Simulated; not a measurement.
# V_Al (+1) in a 54-atom cell of AlN (F-43m)

One charge state (+1) of a vacancy in AlN (F-43m), run in a cell of 54 host atoms with 1 Al taken out.

Calculated with an electronic-structure code; plane-wave PAW DFT, r2SCAN; relaxation and single points of a defect supercell at fixed charge in a uniform background.

**1. The structure**

The cell holds 53 atoms: 26 Al and 27 N. Its edges and angles: a = 9.269 Å, b = 9.269 Å, c = 9.269 Å, α = 60.0°, β = 60.0°, γ = 60.0°. It derives from AlN (space group F-43m). Nearest the centre at fractional (0.333, 0.667, 0.667): N34 at 1.89 Å, N30 at 1.89 Å, N18 at 1.89 Å, N35 at 1.89 Å, Al23 at 3.09 Å, Al31 at 3.09 Å, Al5 at 3.09 Å, Al13 at 3.09 Å. The cell carries charge +1.

Structure file:

```xyz
53
Lattice="0.0000 6.5542 6.5542 6.5542 0.0000 6.5542 6.5542 6.5542 0.0000" Properties=species:S:1:pos:R:3 pbc="T T T"
Al    0.0000    0.0000    0.0000
N     1.0924    1.0924    1.0924
Al    2.1847    2.1847    0.0000
N     3.2771    3.2771    1.0924
Al    4.3695    4.3695    0.0000
N     5.4618    5.4618    1.0924
Al    2.1847    0.0000    2.1847
N     3.2771    1.0924    3.2771
Al    4.3695    2.1847    2.1847
N     5.4618    3.2771    3.2771
Al    6.5542    4.3695    2.1847
N     7.6466    5.4618    3.2771
Al    4.3695    0.0000    4.3695
N     5.4618    1.0924    5.4618
Al    6.5542    2.1847    4.3695
N     7.6466    3.2771    5.4618
Al    8.7389    4.3695    4.3695
N     9.8313    5.4618    5.4618
Al    0.0000    2.1847    2.1847
N     1.0924    3.2771    3.2771
Al    2.1847    4.3695    2.1847
N     3.2771    5.4618    3.2771
Al    4.3695    6.5542    2.1847
N     5.4618    7.6466    3.2771
Al    2.1847    2.1847    4.3695
N     3.2771    3.2771    5.4618
Al    4.3695    4.3695    4.3695
N     5.4618    5.4618    5.4618
Al    6.5542    6.5542    4.3695
N     7.6466    7.6466    5.4618
Al    4.3695    2.1847    6.5542
N     5.4618    3.2771    7.6466
Al    6.5542    4.3695    6.5542
N     7.6466    5.4618    7.6466
N     9.8313    7.6466    7.6466
Al    0.0000    4.3695    4.3695
N     1.0924    5.4618    5.4618
Al    2.1847    6.5542    4.3695
N     3.2771    7.6466    5.4618
Al    4.3695    8.7389    4.3695
N     5.4618    9.8313    5.4618
Al    2.1847    4.3695    6.5542
N     3.2771    5.4618    7.6466
Al    4.3695    6.5542    6.5542
N     5.4618    7.6466    7.6466
Al    6.5542    8.7389    6.5542
N     7.6466    9.8313    7.6466
Al    4.3695    4.3695    8.7389
N     5.4618    5.4618    9.8313
Al    6.5542    6.5542    8.7389
N     7.6466    7.6466    9.8313
Al    8.7389    8.7389    8.7389
N     9.8313    9.8313    9.8313
```

The host's dielectric constants go in as inputs: 4.64 for the electrons alone, 8.51 with the ions, computed on the host (DFPT, PBEsol, on the r2SCAN cell), and a cell off the functional's own equilibrium shifts the ionic part.

The cell's shortest repeat is 9.3 Å.

The run is spin-polarised, with the moment locked to 2 μB.

**2. Relaxation, r2SCAN**

Random displacements of about 0.05 Å break the site symmetry at the start, so that the relaxation can reach a distorted minimum if there is one. Forces are taken at one point at (¼, ¼, ¼). The cell holds 1 electron fewer than the neutral one, with a uniform background that keeps it neutral on the whole. The moment is locked at 2 μB to get this spin state; other moments, where tried, are runs of their own.

Contents of qp1_M2.relax/input.yaml:

```yaml
crystal:
  lattice:
    - [0.0, 6.55418986, 6.55418986]
    - [6.55418986, 0.0, 6.55418986]
    - [6.55418986, 6.55418986, 0.0]
  atoms:
    - { symbol: Al, position: [0.0, 0.0, 0.0] }
    - { symbol: "N", position: [0.08333333, 0.08333333, 0.08333333] }
    - { symbol: Al, position: [0.0, 0.0, 0.33333333] }
    - { symbol: "N", position: [0.08333333, 0.08333333, 0.41666667] }
    - { symbol: Al, position: [0.0, 0.0, 0.66666667] }
    - { symbol: "N", position: [0.08333333, 0.08333333, 0.75] }
    - { symbol: Al, position: [0.0, 0.33333333, 0.0] }
    - { symbol: "N", position: [0.08333333, 0.41666667, 0.08333333] }
    - { symbol: Al, position: [0.0, 0.33333333, 0.33333333] }
    - { symbol: "N", position: [0.08333333, 0.41666667, 0.41666667] }
    - { symbol: Al, position: [0.0, 0.33333333, 0.66666667] }
    - { symbol: "N", position: [0.08333333, 0.41666667, 0.75] }
    - { symbol: Al, position: [0.0, 0.66666667, 0.0] }
    - { symbol: "N", position: [0.08333333, 0.75, 0.08333333] }
    - { symbol: Al, position: [0.0, 0.66666667, 0.33333333] }
    - { symbol: "N", position: [0.08333333, 0.75, 0.41666667] }
    - { symbol: Al, position: [0.0, 0.66666667, 0.66666667] }
    - { symbol: "N", position: [0.08333333, 0.75, 0.75] }
    - { symbol: Al, position: [0.33333333, 0.0, 0.0] }
    - { symbol: "N", position: [0.41666667, 0.08333333, 0.08333333] }
    - { symbol: Al, position: [0.33333333, 0.0, 0.33333333] }
    - { symbol: "N", position: [0.41666667, 0.08333333, 0.41666667] }
    - { symbol: Al, position: [0.33333333, 0.0, 0.66666667] }
    - { symbol: "N", position: [0.41666667, 0.08333333, 0.75] }
    - { symbol: Al, position: [0.33333333, 0.33333333, 0.0] }
    - { symbol: "N", position: [0.41666667, 0.41666667, 0.08333333] }
    - { symbol: Al, position: [0.33333333, 0.33333333, 0.33333333] }
    - { symbol: "N", position: [0.41666667, 0.41666667, 0.41666667] }
    - { symbol: Al, position: [0.33333333, 0.33333333, 0.66666667] }
    - { symbol: "N", position: [0.41666667, 0.41666667, 0.75] }
    - { symbol: Al, position: [0.33333333, 0.66666667, 0.0] }
    - { symbol: "N", position: [0.41666667, 0.75, 0.08333333] }
    - { symbol: Al, position: [0.33333333, 0.66666667, 0.33333333] }
    - { symbol: "N", position: [0.41666667, 0.75, 0.41666667] }
    - { symbol: "N", position: [0.41666667, 0.75, 0.75] }
    - { symbol: Al, position: [0.66666667, 0.0, 0.0] }
    - { symbol: "N", position: [0.75, 0.08333333, 0.08333333] }
    - { symbol: Al, position: [0.66666667, 0.0, 0.33333333] }
    - { symbol: "N", position: [0.75, 0.08333333, 0.41666667] }
    - { symbol: Al, position: [0.66666667, 0.0, 0.66666667] }
    - { symbol: "N", position: [0.75, 0.08333333, 0.75] }
    - { symbol: Al, position: [0.66666667, 0.33333333, 0.0] }
    - { symbol: "N", position: [0.75, 0.41666667, 0.08333333] }
    - { symbol: Al, position: [0.66666667, 0.33333333, 0.33333333] }
    - { symbol: "N", position: [0.75, 0.41666667, 0.41666667] }
    - { symbol: Al, position: [0.66666667, 0.33333333, 0.66666667] }
    - { symbol: "N", position: [0.75, 0.41666667, 0.75] }
    - { symbol: Al, position: [0.66666667, 0.66666667, 0.0] }
    - { symbol: "N", position: [0.75, 0.75, 0.08333333] }
    - { symbol: Al, position: [0.66666667, 0.66666667, 0.33333333] }
    - { symbol: "N", position: [0.75, 0.75, 0.41666667] }
    - { symbol: Al, position: [0.66666667, 0.66666667, 0.66666667] }
    - { symbol: "N", position: [0.75, 0.75, 0.75] }
  host:
    repeats: [3, 3, 3]
    atoms:
      - { symbol: Al, position: [0.0, 0.0, 0.0] }
      - { symbol: "N", position: [0.25, 0.25, 0.25] }
total_charge: 1
basis:
  ecutwfc: 500
  xc_grid: 2
hamiltonian:
  xc: r2scan
  pseudopotentials: { kind: paw, paw: { folder: soft_1 } }
kpoints:
  mp_grid: { grid: [1, 1, 1], shift: [0.25, 0.25, 0.25] }
magnetization:
  spin_polarized: true
  initial_magnetization: 2
  spin_locking: { lock_magnetization: hard }
scf:
  occupations: { method: fixed }
  max_iter: 100
output:
  forces: true
  charged_corrections:
    epsilon: 4.64
    static_epsilon: 8.51
    defect_position: [0.333333, 0.666667, 0.666667]
relax:
  f_tol: 0.02
  max_steps: 80
  random_displacement: { amplitude: 0.05, seed: 6633 }
checkpoint:
  write: "../qp1_M2.relax.run"
  compress: false
  write_wavefunctions: true
  write_every: 100000
```

On the command line:

```sh
dft run input.yaml --threads 4 --pin off --max-ram 7536MiB --backend cpu --events-out ev --progress --plain --runs-dir out
```

Numbers of over 12 decimals in the logs are rounded to 6 here.

Log:

```text
[... repeated set-up lines and file paths are left out, and long positions are rounded to six places ...]
Warning: This run holds its total moment fixed (magnetization.spin_locking.lock_magnetization: hard) and mixes its density by anderson or broyden (scf.mixing.algorithm, typed or taken by auto). [...]
Engine: dft, aarch64-unknown-linux-gnu
Pseudopotentials: kind: paw
Pseudopotential: Al, paw, valence charge 3, recommended cutoff 500 eV (meta_gga), soft_1/Al.paw
Pseudopotential: N, paw, valence charge 5, recommended cutoff 500 eV (meta_gga), soft_1/N.paw
Functional definition: r2SCAN
  parameter k0 = 0.174
  parameter k1 = 0.065
  parameter a1 = 4.9479
  exchange = r2scan_x(k0 = k0, k1 = k1, a1 = a1)
  correlation = r2scan_c
Crystal: 53 atoms, lattice volume = 563.102 Å³
Basis set: ecut = 500 eV, 14331 PW (Γ), exchange–correlation on 144×144×144 points (8 copies of the dense FFT grid, shifted against one another)
Bands: 160, of which v1, the nominal top of the filled ones, is band 106 counted from 1 (105 counted from 0)
Symmetry: 1 space group operations
k-points: 1
Non-local potential: Al, projectors of the file, l = 0: 2, l = 1: 2, l = 2: 1
Non-local potential: N, projectors of the file, l = 0: 2, l = 1: 2, l = 2: 1
PAW form: soft (Blöchl's): semilocal exchange-correlation on the pseudo side does not see the compensation charge
PAW frozen core: Al, regenerated for the run's functional (the file was generated under x = pbe(κ = 0.804, μ = 0.219515), c = pbe(β = 0.066725))
PAW frozen core: N, regenerated for the run's functional (the file was generated under x = pbe(κ = 0.804, μ = 0.219515), c = pbe(β = 0.066725))
PAW one-centre angular grid: Al, 302 points (default); XC on 160 Gauss nodes
PAW one-centre angular grid: N, 302 points (default); XC on 160 Gauss nodes
Initial density: superposition of atomic densities (chi_scale 0.1, normalization cell, long waves kept (reshape's long-wave potential 0.14 eV rms))
Starting moments: Σ|m| = 2 μB on 53 of 53 sites
Initial wavefunctions: pseudopotential atomic-orbital guess
Functional: x = r2scan, c = r2scan; τ floored in thin density (d = 2e-4 eV/Å³)
SCF iter   1: F=—  HF=-24549.719452 eV  |F-HF|=—  |Δ(HF+E_count)|=         —  Δρ=7.24e-2 (↑7.00e-2 ↓7.24e-2)  dr2=1.36e2  dr2_τ=3.67e0  dr2_m=7.93e-1  M=2.000 μB ∫|m|=2.028 μB  β_m=1.20  ethr=3.10e-3  ⟨swp⟩=5.0  Hψ=1050  notcnv=0  defer=102
preconditioner: auto → Resta (q_TF=auto, 2.318 Å⁻¹)  ε∞=3.3  [insulator: Δε(μ)=0.161 eV  Ē_g=15.134 eV  n_scr=112 (ndim 8)  ℏωp=22.8 eV  f_vac=0.000  ε∞_Penn≈3.3]
spin=Collinear: Resta preconditioning applied to the charge; magnetization (m = ρ↑ − ρ↓) channel mixes plain (no charge-response kernel on spin).
SCF iter   2: F=—  HF=-24523.786476 eV  |F-HF|=—  |Δ(HF+E_count)|=    2.59e1  Δρ=3.98e-2 (↑3.98e-2 ↓3.74e-2)  dr2=4.13e1  dr2_τ=4.36e-1  dr2_m=1.78e-1  M=2.000 μB ∫|m|=2.386 μB  β_m=1.20  ethr=3.10e-3  ⟨swp⟩=3.0  Hψ=560  notcnv=0  defer=103  κ⁻¹=1.0e0(r=1)
SCF iter   3: F=—  HF=-24520.330291 eV  |F-HF|=—  |Δ(HF+E_count)|=    3.46e0  Δρ=2.87e-2 (↑2.87e-2 ↓2.29e-2)  dr2=1.71e1  dr2_τ=4.14e-1  dr2_m=1.75e-1  M=2.000 μB ∫|m|=2.270 μB  β_m=1.20  ethr=3.10e-3  ⟨swp⟩=3.5  Hψ=496  notcnv=0  defer=103  κ⁻¹=7.3e-1(r=2)
SCF iter   4: F=—  HF=-24519.891122 eV  |F-HF|=—  |Δ(HF+E_count)|=   4.39e-1  Δρ=2.04e-2 (↑2.04e-2 ↓1.53e-2)  dr2=4.72e0  dr2_τ=6.98e-2  dr2_m=3.07e-1  M=2.000 μB ∫|m|=3.810 μB  β_m=1.20  ethr=3.10e-3  ⟨swp⟩=3.0  Hψ=490  notcnv=0  defer=103  κ⁻¹=6.5e-2(r=3)
SCF iter   5: F=—  HF=-24520.063435 eV  |F-HF|=—  |Δ(HF+E_count)|=   1.72e-1  Δρ=1.35e-2 (↑1.35e-2 ↓1.24e-2)  dr2=2.28e0  dr2_τ=2.95e-2  dr2_m=5.82e-2  M=2.000 μB ∫|m|=3.996 μB  β_m=1.20  ethr=2.23e-3  ⟨swp⟩=1.5  Hψ=364  notcnv=0  defer=101  κ⁻¹=7.3e-3(r=4)
SCF iter   6: F=—  HF=-24520.305304 eV  |F-HF|=—  |Δ(HF+E_count)|=   2.42e-1  Δρ=1.10e-2 (↑1.10e-2 ↓5.53e-3)  dr2=1.62e0  dr2_τ=2.19e-2  dr2_m=1.29e-1  M=2.000 μB ∫|m|=4.055 μB  β_m=1.20  ethr=1.08e-3  ⟨swp⟩=2.5  Hψ=452  notcnv=0  defer=103  κ⁻¹=1.6e-3(r=5)
SCF iter   7: F=—  HF=-24520.299015 eV  |F-HF|=—  |Δ(HF+E_count)|=   6.29e-3  Δρ=6.35e-3 (↑6.35e-3 ↓4.25e-3)  dr2=5.93e-1  dr2_τ=6.90e-3  dr2_m=3.38e-2  M=2.000 μB ∫|m|=3.987 μB  β_m=1.20  ethr=7.63e-4  ⟨swp⟩=1.5  Hψ=305  notcnv=0  defer=101  κ⁻¹=1.3e-3(r=6)
SCF iter   8: F=—  HF=-24520.393916 eV  |F-HF|=—  |Δ(HF+E_count)|=   9.49e-2  Δρ=5.02e-3 (↑5.02e-3 ↓1.91e-3)  dr2=2.73e-1  dr2_τ=4.27e-3  dr2_m=3.21e-2  M=2.000 μB ∫|m|=4.002 μB  β_m=1.20  ethr=2.80e-4  ⟨swp⟩=2.0  Hψ=368  notcnv=0  defer=104  κ⁻¹=3.5e-4(r=7)
SCF iter   9: F=—  HF=-24520.392557 eV  |F-HF|=—  |Δ(HF+E_count)|=   1.36e-3  Δρ=2.46e-3 (↑2.46e-3 ↓1.31e-3)  dr2=7.08e-2  dr2_τ=9.07e-4  dr2_m=6.88e-3  M=2.000 μB ∫|m|=3.959 μB  β_m=1.20  ethr=1.29e-4  ⟨swp⟩=1.5  Hψ=361  notcnv=0  defer=104  κ⁻¹=2.4e-4(r=8)
SCF iter  10: F=—  HF=-24520.397951 eV  |F-HF|=—  |Δ(HF+E_count)|=   5.39e-3  Δρ=1.29e-3 (↑1.29e-3 ↓6.01e-4)  dr2=1.75e-2  dr2_τ=3.66e-4  dr2_m=2.13e-3  M=2.000 μB ∫|m|=3.933 μB  β_m=1.20  ethr=3.34e-5  ⟨swp⟩=2.5  Hψ=356  notcnv=0  defer=104  κ⁻¹=8.2e-5(r=8)
[...]
relax step   7: F+E_penalty+E_count = -24523.21711313 eV  Δ(F+E_penalty+E_count) = -4.284e-8 eV  max|allowed force component| = 6.441e-3 eV/Å  Δτ_max = 0.0000 Å  (3 SCF iters, accepted)
NSCF: frozen V_eff on 1 k-points
the band table was solved once a step of the walk had ended and its energy, with any forces and stress, was formed, with the checks that follow a solve (1900 applications of the Hamiltonian). They found nothing against the state; [...]
iter 1 solved again at ethr=1.70e-11 eV; its pass at ethr=3.10e-3 eV (dr2=3.61e-8 eV) is discarded
SCF iter   1: F=—  HF=-24523.217113 eV  |F-HF|=—  |Δ(HF+E_count)|=         —  Δρ=1.23e-6 (↑1.23e-6 ↓1.19e-6)  dr2=3.61e-8  dr2_τ=4.02e-10  dr2_m=6.20e-10  M=2.000 μB ∫|m|=3.834 μB  β_m=1.20  ethr=1.70e-11  ⟨swp⟩=1.0  Hψ=888  notcnv=0
SCF iter   2: F=-24523.217113 eV  HF=-24523.217113 eV  |F-HF|=6.19e-9  |Δ(HF+E_count)|=   7.26e-9  Δρ=9.05e-7 (↑8.92e-7 ↓9.05e-7)  dr2=2.30e-8  dr2_τ=1.35e-10  dr2_m=2.97e-11  M=2.000 μB ∫|m|=3.834 μB  ethr=1.70e-11  ⟨swp⟩=2.0  Hψ=540  notcnv=0
SCF 8 converged in 2 iterations: F = -24523.217113 eV  dr2 = 2.30e-8
NSCF: frozen V_eff on 1 k-points
the band table was solved once a step of the walk had ended and its energy, with any forces and stress, was formed, with the checks that follow a solve (1288 applications of the Hamiltonian). They found nothing against the state; [...]
SCF converged after 2 iterations
Stability not checked: this state was not tested for a lower state beside it, because the mixer in use, unlike msr1, does not test its closes by its own steps (another_mixer; see scf.mixing.algorithm and scf.lower_state_search)
Magnetization: 2.0000 μB (107.0000 up, 105.0000 down)
Absolute magnetization: 3.8406 μB (∫|ρ↑−ρ↓|, with the PAW one-centre terms)
Spin contamination: 0.7575 ħ² per cell (⟨S²⟩ above its minimum at these occupations)
Per-site moments (μB) at R_I (Å): [(3.851291656471541e-5, 0.779117), (0.000663306, 0.776982), (3.267828826452707e-5, 0.779141), [... 50 left out ...]
Free energy (F): -24523.217113 eV
Harris-Foulkes:  -24523.217113 eV  (|F-HF|=6.19e-9)
Internal energy: -24523.217113 eV  (E = F + TS)
E sigma→0 (E₀):  -24523.217113 eV
Fermi energy:    6.297316 (↑ 6.297316, ↓ 6.293885) eV
--- Per-component energies (eV) ---
  E_band       = 225.151131
  E_kinetic    = 4217.920159
  E_local      = -5913.473826  (includes V_loc(G=0)·N_el)
  E_nonlocal   = 1171.451785
  E_hartree    = 2185.753588
  E_xc         = -2549.225904
  E_vxc        = -3128.048137  (∫ρ·V_xc dr)
  E_paw        = -15859.736915  (= ΣΔE_a)
  E_vpaw       = -661.322600  (= ΣTr[D̂ρ^β])
  E_aug_tail   = -0.000226  (compensation charges beyond the density's cutoff)
  E_vtau       = 167.117910  (kinetic-family band-sum trace: ∫τ·v_τ [+ j·A + Jᵃ·Aᵃ] dr)
  E_ewald      = -7773.544714
  E_core_change = -2.361060  (= ΣΔE_core)
  E_smearing   = -0.000000  (= −TS)
  E_closure    = 0.000000  (closes the sum)
  E_deformation_potential = 16.755607  (in the stress; not in F)
  Σ components = -24523.217113   (vs F -24523.217113, Δ=0.00e0)
--- Forces (eV/Å), atoms counted from 1 ---
  atom   1  Al     0.00009864     0.00210289    -0.00218502
  atom   2  N     -0.00189148     0.00130630     0.00164205
  [... 2 atoms left out ...]
  atom   5  Al    -0.00110466    -0.00047768     0.00147361
  [... 7 atoms left out ...]
  atom  13  Al     0.00236509     0.00256644    -0.00248914
  [... 4 atoms left out ...]
  atom  18  N      0.00130171    -0.00276042    -0.00080586
  [... 4 atoms left out ...]
  atom  23  Al     0.00334155     0.00512571     0.00440907
  [... 1 atom left out ...]
  atom  25  Al     0.00626664     0.00375483     0.00305232
  [... 4 atoms left out ...]
  atom  30  N      0.00054365    -0.00155104    -0.00197041
  atom  31  Al     0.00325112     0.00333303     0.00211214
  [... 2 atoms left out ...]
  atom  34  N     -0.00189059    -0.00194135     0.00096779
  atom  35  N     -0.00058362    -0.00056577    -0.00027375
  [... 16 atoms left out ...]
  atom  52  Al     0.00271895     0.00649997     0.00211799
  [... 1 atom left out ...]
  max |Σ_I F_I| component: 2.14e-2 eV/Å
--- Charged-cell corrections in eV (Makov–Payne, q = +1.000 e, ε = 8.510) ---
  F (periodic)     = -24523.217113  (uncorrected; the corrections below are reported, never added to it)
  E_corr1          = +0.295917  (monopole, q²α_M/2εL)
  F Makov-Payne    = -24522.921196  (F + E_corr1; no measured alignment; for a localised charge, not one spread in a band: unchecked)
  no potential alignment in this run, which stands beside a crystal: run the host's input off dft write-host-input, and read the two finished runs by dft place-levels (neither reads a slab, a wire or a sheet, whose cell leaves a vacuum)
--- Band table (eV) ---
  k-point 0 ↑: bands = ["-9.3177", "-8.6434", "-8.3759", "-8.2450", [... 152 left out ...] "17.8359", "17.8660", "17.9167", "18.2878"]
  k-point 0 ↓: bands = ["-9.2356", "-8.5602", "-8.2642", "-8.0850", [... 152 left out ...] "17.8806", "17.9428", "17.9931", "18.3349"]
--- Relaxed structure (7 steps of the walk, 7 accepted, 0 SCFs on fresh bases) ---
  F+E_penalty+E_count = -24523.21711313 eV   max|allowed force component| = 6.441e-3 eV/Å
  atoms:
    - { symbol: Al, position: [-8.7170116707032e-6, -0.000141, -0.000457] }
    - { symbol: N, position: [0.083831, 0.083147, 0.082824] }
    [... 2 atoms left out ...]
    - { symbol: Al, position: [0.000541, 0.006051, 0.662642] }
    [... 7 atoms left out ...]
    - { symbol: Al, position: [-0.000759, 0.663688, 0.005675] }
    [... 4 atoms left out ...]
    - { symbol: N, position: [0.049568, 0.761357, 0.760670] }
    [... 4 atoms left out ...]
    - { symbol: Al, position: [0.330564, 0.006217, 0.662981] }
    [... 1 atom left out ...]
    - { symbol: Al, position: [0.330225, 0.332166, 0.006779] }
    [... 4 atoms left out ...]
    - { symbol: N, position: [0.429238, 0.379983, 0.761628] }
    - { symbol: Al, position: [0.330802, 0.663664, 0.005991] }
    [... 2 atoms left out ...]
    - { symbol: N, position: [0.428294, 0.761346, 0.381948] }
    - { symbol: N, position: [0.428860, 0.761744, 0.761264] }
    [... 16 atoms left out ...]
    - { symbol: Al, position: [0.673591, 0.663704, 0.663193] }
    [... 1 atom left out ...]
```

It took 2.3 min on 4 threads of Arm Neoverse V2, shared host; peak memory 1.8 GiB; 9 min of CPU time.

The steps of the relaxation:

```
step  energy less that of the first step (eV)  largest force component (eV/Å)
   1                                   0.0000                          2.1391
   2                                  -1.7033                          1.1541
   3                                  -2.6655                          0.9503
   4                                  -2.8083                          0.1792
   5                                  -2.8132                          0.1294
   6                                  -2.8175                          0.0064
   7                                  -2.8175                          0.0064
```

The atoms that moved most (Å, from the sites as typed, ahead of the random displacement, the mean shift of all atoms taken out):

| atom | dx | dy | dz | length |
| --- | --- | --- | --- | --- |
| N30 | -0.158 | 0.160 | -0.158 | 0.275 |
| N35 | 0.157 | 0.155 | 0.157 | 0.270 |
| N34 | -0.147 | -0.150 | 0.150 | 0.259 |
| N18 | 0.150 | -0.150 | -0.147 | 0.259 |
| Al29 | -0.030 | -0.041 | -0.030 | 0.059 |
| Al25 | 0.043 | 0.025 | -0.028 | 0.057 |
| Al46 | -0.028 | 0.025 | 0.043 | 0.057 |
| Al23 | 0.022 | -0.041 | 0.022 | 0.052 |

The largest force component ends at 0.0064 eV/Å, within the tolerance of 0.02 eV/Å. The energy fell by 2.82 eV, counted from the randomly displaced start.

The atoms nearest to the centre after the run:

```csv
atom,distance (Å)
N18,2.148
N34,2.155
N35,2.158
N30,2.170
Al5,3.116
Al23,3.118
Al21,3.120
Al13,3.120
Al31,3.120
Al52,3.124
Al25,3.127
Al17,3.128
Al50,3.129
Al46,3.131
Al33,3.132
Al29,3.136
```

(Part 1 of 2 ends here.)

[Logs are printed without paths, hosts, clocks, repeated set-up lines and the standing remarks that a program may print on its own settings, such as how far it seeks lower states.]

[Hosts, paths, dates, database ids (printed as entryN), source tags and the programs' standing remarks are cut or masked in the printed files.]

[A defect's name tells the site on which it was built; relaxed atoms can leave that site.]

[For some hosts the program warned that the k-mesh of the response run may be too coarse for force constants and the static dielectric constant; such warnings are not shown here.]
